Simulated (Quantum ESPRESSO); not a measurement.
## TePb (Fm-3m): modes at Γ and the response to a field

Which modes does TePb (Fm-3m) have at the zone centre?

Main program and level: Quantum ESPRESSO 7.5; DFT PBE, scalar-relativistic, plane waves, PseudoDojo norm-conserving pseudopotentials.

The experiments to compare with:

For PbTe, rocksalt (melt-grown single-crystal fragment, about 42 um across, 125 K), “Correlated local dipoles in PbTe” (2017, arxiv:1709.02863) gives, by single-crystal x-ray diffraction: lattice constant a (cubic lattice constant a at 125 K) 6.4397 ± 0.0001 Å.

“Lattice Properties of PbX (X = S, Se, Te): Experimental Studies and ab initio Calculations Including Spin-Orbit Effects” (2008, arxiv:0808.3152) quotes from earlier work for PbTe, rock salt (bulk crystal, 5 K): infrared mode (TO at Gamma) 18 cm⁻¹ [soft, strongly anharmonic mode near a ferroelectric instability].

This is a report of a sequence of runs, with most program output left out.

### Step 1. The structure

The structure is cubic, space group Fm-3m (No. 225). The conventional cell has a = 6.462 Å, b = 6.462 Å, c = 6.462 Å, α = 90.00°, β = 90.00°, γ = 90.00°. Nearest to Te lie 6 Pb at 3.23 Å. Nearest to Pb lie 6 Te at 3.23 Å. Farther neighbours and most contacts between anions are not listed.

### Step 2. A first look

Before anything dear is run, a loose run with smearing shows whether this is a metal and how far the cell is from rest.

Input file probe.in:

```
&control
   calculation = 'scf'
   prefix = 'x'
   outdir = './tmp'
   pseudo_dir = './pseudo'
   tprnfor = .true.
   tstress = .true.
   verbosity = 'high'
/
&system
   ibrav = 2
   celldm(1) = 12.21141022
   nat = 2
   ntyp = 2
   ecutwfc = 90.0
   occupations = 'smearing'
   smearing = 'gaussian'
   degauss = 0.01
/
&electrons
   conv_thr = 1.0d-07
   mixing_beta = 0.7
   electron_maxstep = 100
/
ATOMIC_SPECIES
 Te    127.6000  Te.upf
 Pb    207.2000  Pb.upf
ATOMIC_POSITIONS crystal
 Te     0.500000000   0.500000000   0.500000000
 Pb     0.000000000   0.000000000   0.000000000
K_POINTS automatic
 6 6 6 0 0 0
```

The run is started by

```console
$ OMP_NUM_THREADS=1 mpirun -n 4 pw.x -nk 4 -in probe.in > probe.out
```

Elapsed: 8.7 s, on 4 MPI ranks of Arm Neoverse V2, shared host; 34 s of CPU time.

Read from the output:

- volume per atom: 33.73 Å³
- pressure: 2.156 GPa
- gap on the k-mesh: 0.7358 eV

A gap of 0.74 eV opens on this mesh, so the crystal is taken as an insulator; the start stands at 2.2 GPa.

### Step 3. Relaxation

The relaxation runs at a cutoff a fifth above that of the response, since stress converges more slowly with the basis than frequencies do. Forces and stress are brought to rest with tight thresholds.

Input file relax.in:

```
&control
   calculation = 'vc-relax'
   prefix = 'x'
   outdir = './tmp'
   pseudo_dir = './pseudo'
   tprnfor = .true.
   tstress = .true.
   forc_conv_thr = 2.0d-05
   etot_conv_thr = 1.0d-07
   nstep = 40
/
&system
   ibrav = 2
   celldm(1) = 12.21141022
   nat = 2
   ntyp = 2
   ecutwfc = 108
   occupations = 'fixed'
   nbnd = 17
/
&electrons
   conv_thr = 1.0d-11
   mixing_beta = 0.7
   electron_maxstep = 100
/
&ions
/
&cell
   press_conv_thr = 0.2
/
ATOMIC_SPECIES
 Te    127.6000  Te.upf
 Pb    207.2000  Pb.upf
ATOMIC_POSITIONS crystal
 Te     0.500000000   0.500000000   0.500000000
 Pb     0.000000000   0.000000000   0.000000000
K_POINTS automatic
 8 8 8 0 0 0
```

The run is started by

```console
$ OMP_NUM_THREADS=1 mpirun -n 4 pw.x -nk 4 -in relax.in > relax.out
```

The job ended after 2.2 min (4 MPI ranks).

Step by step:

```tsv
step	energy less that of the first step (eV)	largest force (eV/Å)	pressure (GPa)	volume (Å³)
1	0.0000	0.0000	2.14	67.46
2	-0.0087	0.0000	1.63	68.20
3	-0.0156	0.0000	1.09	69.02
4	-0.0211	0.0000	0.35	70.25
5	-0.0218	0.0000	0.02	70.84
6	-0.0218	0.0000	0.00	70.87
7	-0.0218	0.0000	0.00	70.87
8	-0.0220	0.0000	0.00	70.87
```

```tsv
conventional cell, symmetrised	before	after	change
a (Å)	6.462	6.569	+1.7 %
b (Å)	6.462	6.569	+1.7 %
c (Å)	6.462	6.569	+1.7 %
volume (Å³/atom)	33.73	35.44	+5.1 %
```

The relaxed structure:

```cif
data_structure
_symmetry_space_group_name_H-M 'P 1'
_symmetry_Int_Tables_number 1
_cell_length_a 4.6451
_cell_length_b 4.6451
_cell_length_c 4.6451
_cell_angle_alpha 60.000
_cell_angle_beta 60.000
_cell_angle_gamma 60.000
_cell_volume 70.87
loop_
_atom_site_label
_atom_site_type_symbol
_atom_site_fract_x
_atom_site_fract_y
_atom_site_fract_z
_atom_site_occupancy
Te1 Te 0.50000 0.50000 0.50000 1
Pb2 Pb 0.00000 0.00000 0.00000 1
```

The last row of the table of steps is pw.x's closing run on a basis chosen anew for the final cell, so its energy can jump.

Read from the output:

```
volume per atom   : 35.44 Å³
pressure          : 0.001 GPa
gap on the k-mesh : 0.8328 eV
```

The volume changes by +5.1 % from the cell with which this run began.

### Step 4. Ground state

Perturbation theory inherits every error of the wavefunctions, so the threshold is set near the limit of the arithmetic. With a gap, occupations are fixed, which also allows the response to an electric field.

Input file scf.in:

```
&control
   calculation = 'scf'
   prefix = 'x'
   outdir = './tmp'
   pseudo_dir = './pseudo'
   tprnfor = .true.
   tstress = .true.
/
&system
   ibrav = 2
   celldm(1) = 12.41393919
   nat = 2
   ntyp = 2
   ecutwfc = 90.0
   occupations = 'fixed'
   nbnd = 17
/
&electrons
   conv_thr = 1.0d-12
   mixing_beta = 0.7
   electron_maxstep = 100
/
ATOMIC_SPECIES
 Te    127.6000  Te.upf
 Pb    207.2000  Pb.upf
ATOMIC_POSITIONS crystal
 Te     0.500000000   0.500000000   0.500000000
 Pb     0.000000000   0.000000000   0.000000000
K_POINTS automatic
 8 8 8 0 0 0
```

The run is started by

```console
$ OMP_NUM_THREADS=1 mpirun -n 4 pw.x -nk 4 -in scf.in > scf.out
```

Run time: 26 s. Hardware: 4 MPI ranks.

This step gave:

| Quantity | Value |
| --- | --- |
| pressure | 0.009 GPa |
| gap on the k-mesh | 0.8327 eV |

The cell stands at 0.009 GPa, close enough for phonons.

### Step 5. Zone-centre response

At q = 0 one unit cell holds all displacements; symmetry groups them into irreducible representations that are solved one by one. The response to a field gives ε∞ and the Born charges, which polar modes need.

Input file ph.in:

```
phonons
&inputph
   prefix = 'x'
   outdir = './tmp'
   fildyn = 'g.dyn'
   tr2_ph = 1.0d-18
   epsil = .true.
/
0.000000000000 0.000000000000 0.000000000000
```

The run is started by

```console
$ OMP_NUM_THREADS=1 mpirun -n 4 ph.x -nk 4 -in ph.in > ph.out
```

Wall time 9.6 min (4 MPI ranks).

This step gave:

```yaml
miss_of_the_charge_sum_rule: 0.01941 e
largest_acoustic_frequency_at_the_zone_centre_before_the_sum_rule: -0.86 cm⁻¹
highest_optical_zone_centre_mode_no_lo_to_term: 24.4 cm⁻¹
lowest_optical_zone_centre_mode: 24.4 cm⁻¹
mean_high_frequency_dielectric_constant: 26.65
largest_born_charge_in_size_third_of_the_trace: 5.659 e
```

Born charge (rows field, columns displacement), before the sum rule (e), principal values of the symmetric part by kind of site:

```tsv
atom	atoms with these values	low	middle	high	mean
Te1	1	-5.66	-5.66	-5.66	-5.66
Pb2	1	5.64	5.64	5.64	5.64
```

In full for Te1:

```
-5.66  0.00  0.00
 0.00 -5.66  0.00
 0.00  0.00 -5.66
```

High-frequency dielectric tensor:

```
26.65  0.00  0.00
 0.00 26.65  0.00
 0.00  0.00 26.65
```

The acoustic modes at Γ come out as far as 0.9 cm⁻¹ from zero, where they should vanish, a small numerical error; the Born charges miss their sum rule by 0.019 e, which is good.

### Step 6. Modes with the sum rule

A rigid shift of the crystal must cost nothing, but grids and finite bases break this; the acoustic sum rule is imposed before the matrix is diagonalised again. With Born charges the intensities follow, and the static dielectric tensor.

Input file dynmat.in:

```
&input
   fildyn = 'g.dyn'
   asr = 'simple'
   fileig = 'dynmat.eig'
   lperm = .true.
/
```

The run is started by

```console
$ dynmat.x -in dynmat.in > dynmat.out
```

It took 0.52 s on 1 thread.

Numbers from this step:

```yaml
mean_static_dielectric_constant: 497.9
```

Unit eigenvectors of the mass-weighted matrix after the sum rule; no LO-TO term. The modes at Γ (shares of kinetic energy by element, %):

```tsv
mode	frequency (cm⁻¹)	symmetry	Te %	Pb %
1	0.0	acoustic	38	62
2	0.0	acoustic	38	62
3	0.0	acoustic	38	62
4	24.4	T1u	62	38
5	24.4	T1u	62	38
6	24.4	T1u	62	38
```

Displacements in mode 5 (24.4 cm⁻¹), the largest set to 1:
```
Te1  0.00  0.00  1.00
Pb2  0.00  0.00 -0.62
```

Degenerate modes summed, no LO-TO term. Lines of the infrared spectrum (strongest = 100):

```tsv
position (cm⁻¹)	lines merged	label	IR intensity, relative
24	3	T1u	100
```

Static dielectric tensor (ions relaxed, fixed cell):

```
497.9   0.0   0.0
  0.0 497.9   0.0
  0.0   0.0 497.9
```

The rule moves no optical mode by more than 0.1 cm⁻¹.

### Step 7. A frozen mode

The atoms are moved along one mode, by 0.015 Å at most in any Cartesian component, and the restoring forces give its frequency without the response code: a check of the response kernel of this functional.

Input file frozen.in:

```
&control
   calculation = 'scf'
   prefix = 'x'
   outdir = './tmp'
   pseudo_dir = './pseudo'
   tprnfor = .true.
/
&system
   ibrav = 2
   celldm(1) = 12.41393919
   nat = 2
   ntyp = 2
   ecutwfc = 90.0
   occupations = 'fixed'
   nbnd = 17
/
&electrons
   conv_thr = 1.0d-11
   mixing_beta = 0.7
   electron_maxstep = 100
/
ATOMIC_SPECIES
 Te    127.6000  Te.upf
 Pb    207.2000  Pb.upf
ATOMIC_POSITIONS crystal
 Te     0.497716608   0.502283392   0.497716608
 Pb     0.001406269  -0.001406269   0.001406269
K_POINTS automatic
 8 8 8 0 0 0
```

The run is started by

```console
$ OMP_NUM_THREADS=1 mpirun -n 4 pw.x -nk 4 -in frozen.in > frozen.out
```

Run time: 41 s. Hardware: 4 MPI ranks; 2.7 min of CPU time.

Read from the output:

```yaml
gap_on_the_k_mesh: 0.8354 eV
frequency_from_the_forces: 25 cm⁻¹
frequency_from_linear_response: 24.4 cm⁻¹
```

The forces give 25.0 cm⁻¹ against 24.4 cm⁻¹ from linear response after the sum rule.

### Step 8. Modes along a direction of q (1 0 0)

A longitudinal polar mode sets up a macroscopic field that stiffens it; the term hangs on the direction from which q goes to zero.

Input file dynmat.in:

```
&input
   fildyn = 'g.dyn'
   asr = 'simple'
   fileig = 'dynmat.eig'
   q(1) = 1.0
   q(2) = 0.0
   q(3) = 0.0
/
```

The run is started by

```console
$ dynmat.x -in dynmat.in > dynmat.out
```

It took 0.52 s on 1 thread.

Numbers from this step:

| Property | Result |
| --- | --- |
| highest mode moved by the LO-TO term | 105.5 cm⁻¹ |

Zone-centre frequencies as printed; negative means imaginary. Modes:

```tsv
mode	frequency (cm⁻¹)
1	0
2	0
3	0
4	24.4
5	24.4
6	105.5
```

The field moves one mode, from 24 to 106 cm⁻¹; the others stay.

### Step 9. Self-consistent run for the response, volume × 0.94

Bonds stiffen under compression, so frequencies follow the volume; the atoms are not relaxed anew.

Edit scf.in of step 4 so:

```diff
@@ -10,3 +10,3 @@
    ibrav = 2
-   celldm(1) = 12.41393919
+   celldm(1) = 12.16052239
    nat = 2
```

The run is started by

```console
$ OMP_NUM_THREADS=1 mpirun -n 4 pw.x -nk 4 -in scf.in > scf.out
```

Run time: 22 s. Hardware: 4 MPI ranks; 89 s of CPU time.

This step gave:

```yaml
volume_per_atom: 33.31 Å³
pressure: 2.767 GPa
gap_on_the_k_mesh: 0.7090 eV
```

### Step 10. Zone-centre response, volume × 0.94

It starts from a fresh copy of the ground state of step 9.

Edit ph.in of step 5 so:

```diff
@@ -4,3 +4,3 @@
    outdir = './tmp'
-   fildyn = 'g.dyn'
+   fildyn = 's.dyn'
    tr2_ph = 1.0d-18
```

The run is started by

```console
$ OMP_NUM_THREADS=1 mpirun -n 4 ph.x -nk 4 -in ph.in > ph.out
```

It took 75 s on 4 MPI ranks.

The run was cut off at its time limit.

### Step 11. Ground state, volume × 0.97

Edit scf.in of step 9 so:

```diff
@@ -10,3 +10,3 @@
    ibrav = 2
-   celldm(1) = 12.16052239
+   celldm(1) = 12.28853729
    nat = 2
```

The run is started by

```console
$ OMP_NUM_THREADS=1 mpirun -n 4 pw.x -nk 4 -in scf.in > scf.out
```

The job ended after 24 s (4 MPI ranks; 96 s of CPU time).

This step gave:

```
volume per atom   : 34.37 Å³
pressure          : 1.273 GPa
gap on the k-mesh : 0.7750 eV
```

### Step 12. Linear response at Γ, volume × 0.97

It starts from a fresh copy of the ground state of step 11.

ph.in is that of step 10.

The run is started by

```console
$ OMP_NUM_THREADS=1 mpirun -n 4 ph.x -nk 4 -in ph.in > ph.out
```

Wall time 73 s (4 MPI ranks).

The run was cut off at its time limit.

### Step 13. Self-consistent run for the response, volume × 1.03

Edit scf.in of step 11 so:

```diff
@@ -10,3 +10,3 @@
    ibrav = 2
-   celldm(1) = 12.28853729
+   celldm(1) = 12.53685748
    nat = 2
```

The run is started by

```console
$ OMP_NUM_THREADS=1 mpirun -n 4 pw.x -nk 4 -in scf.in > scf.out
```

The job ended after 27 s (4 MPI ranks).

Read from the output:

```yaml
volume_per_atom: 36.50 Å³
pressure: -1.061 GPa
gap_on_the_k_mesh: 0.8827 eV
```

### Step 14. Linear response at Γ, volume × 1.03

It starts from a fresh copy of the ground state of step 13.

ph.in is that of step 12.

The run is started by

```console
$ OMP_NUM_THREADS=1 mpirun -n 4 ph.x -nk 4 -in ph.in > ph.out
```

Wall time 70 s (4 MPI ranks).

The run was cut off at its time limit.

### Step 15. Ground state, volume × 1.06

Edit scf.in of step 13 so:

```diff
@@ -10,3 +10,3 @@
    ibrav = 2
-   celldm(1) = 12.53685748
+   celldm(1) = 12.65741158
    nat = 2
```

The run is started by

```console
$ OMP_NUM_THREADS=1 mpirun -n 4 pw.x -nk 4 -in scf.in > scf.out
```

Wall time 26 s (4 MPI ranks).

The estimated accuracy by cycle runs 7e-01, 4e-01, 3e-03, ..., 1e-10, 7e-11, 7e-11 eV.

The run was cut off at its time limit.

### Step 16. Results

| Item | Value |
| --- | --- |
| space group after relaxation | Fm-3m |
| volume per atom | 35.4 Å³ |
| gap on the k-mesh | 0.833 eV |
| highest optical zone-centre mode (no LO-TO term) | 24.4 cm⁻¹ |
| highest mode moved by the LO-TO term (probably not converged in the k mesh) | 105.5 cm⁻¹ |
| mean high-frequency dielectric constant (probably not converged in the k mesh) | 26.6 |
| largest Born charge in size (third of the trace) (probably not converged in the k mesh) | 5.66 e |
| mean static dielectric constant (probably not converged in the k mesh) | 497.9 |
| imaginary optical modes at the zone centre (no q mesh in this session) | none |

At the PBE level the optical modes of TePb (Fm-3m) at the zone centre (no LO-TO term) lie at 24 cm⁻¹. Along the directions run, the highest mode that the macroscopic field moves lies at 105 cm⁻¹. Lattice motion raises the mean dielectric constant from 26.65 to 497.9. ε∞, the Born charges and what follows from them are probably not converged in the k mesh. The Lyddane-Sachs-Teller relation holds: (ωLO/ωTO)² is 18.69 and ε₀/ε∞ is 18.68. These are harmonic frequencies at zero temperature: anharmonic shifts and linewidths and thermal expansion are left out. Spin-orbit coupling is left out, which can matter for the heavy elements here.

Comparison with the measured values:

| quantity | measured | PBE PseudoDojo norm-conserving, Quantum ESPRESSO |
| --- | --- | --- |
| lattice constant a (Å) | 6.4397 | 6.569 (+2.0 %) |
| infrared mode, TO at Gamma (cm⁻¹) | 18 | 24 (+35.6 %) |

Measured values from arxiv:1709.02863 (2017) and arxiv:0808.3152 (2008).

How well it matches: The lattice constant a is off by +2.0 %: a clear miss. The infrared mode is off by +35.6 %: a clear miss. The grades are ours: good and fair within 0.7 and 1.5 % for the lattice constant a and 3 and 7 % for the infrared mode. For lattice constants and infrared mode the calculation has a static lattice, without zero-point motion or thermal expansion (measured at up to 125 K). As a rule both would widen the computed cell, so the excess over experiment is if anything larger than shown. Limits of convergence are named above.

[Host names and launcher messages were left out of these logs when they were recorded.]

[Logs are printed without paths, hosts, clocks, repeated set-up lines and the standing remarks that a program may print on its own settings, such as how far it seeks lower states.]

[Hosts, paths, dates, database ids (printed as entryN), source tags and the programs' standing remarks are cut or masked in the printed files.]
